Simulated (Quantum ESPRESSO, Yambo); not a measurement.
An input for Yambo 5.3.0 (AlP (F-43m)):

```
optics
bss
bse
em1s
dipoles
rim_cut
RandQpts= 1000000
RandGvec= 1 RL
Chimod= "HARTREE"
BSKmod= "SEX"
BSEmod= "resonant"
BSSmod= "h"
BSENGexx= 30 Ry
BSENGBlk= 4 Ry
% BSEQptR
 1 | 1 |
%
% BSEBands
 2 | 7 |
%
% BEnRange
 0 | 8 | eV
%
% BDmRange
 0.1 | 0.1 | eV
%
BEnSteps= 161
% BLongDir
 1 | 0 | 0 |
%
% BndsRnXs
 1 | 47 |
%
NGsBlkXs= 4 Ry
% LongDrXs
 1 | 1 | 1 |
%
% KfnQP_E
 0.92 | 1.0 | 1.0 |
%
BSHayTrs= -0.02
```

```sh
OMP_NUM_THREADS=1 mpirun -n 4 yambo -F bse11.in -J bse11 -C bse11 > bse11.log
```

The stored states that it reads are on a 10×10×10 mesh. It takes space group F-43m (No. 216, cubic). The conventional cell has a = 5.473 Å, b = 5.473 Å, c = 5.473 Å, α = 90.00°, β = 90.00°, γ = 90.00°. Al has 4 P at 2.37 Å nearest. Nearest to P lie 4 Al at 2.37 Å. Farther neighbours are not listed.

Q: How long will it take on 4 MPI ranks of Intel Xeon Platinum 8559C (Emerald Rapids), shared host, and how much memory?

It took 2.7 min; on shared hardware allow 80 s to 5.3 min. Peak host memory was 2.1 GiB.

The kernel grows as the square of the matrix size, and full diagonalisation as its cube.

[Paths, hosts, dates, memory and timing lines, banners, echoed tables and standing remarks are left out of the program output.]

[Logs are printed without paths, hosts, clocks, repeated set-up lines and the standing remarks that a program may print on its own settings, such as how far it seeks lower states.]

[Runs of the session that timed out or met a known fault of the program may be left out.]

[Hosts, paths, dates, database ids (printed as entryN), source tags and the programs' standing remarks are cut or masked in the printed files.]

[This study's Quantum ESPRESSO runs used version 7.5.]
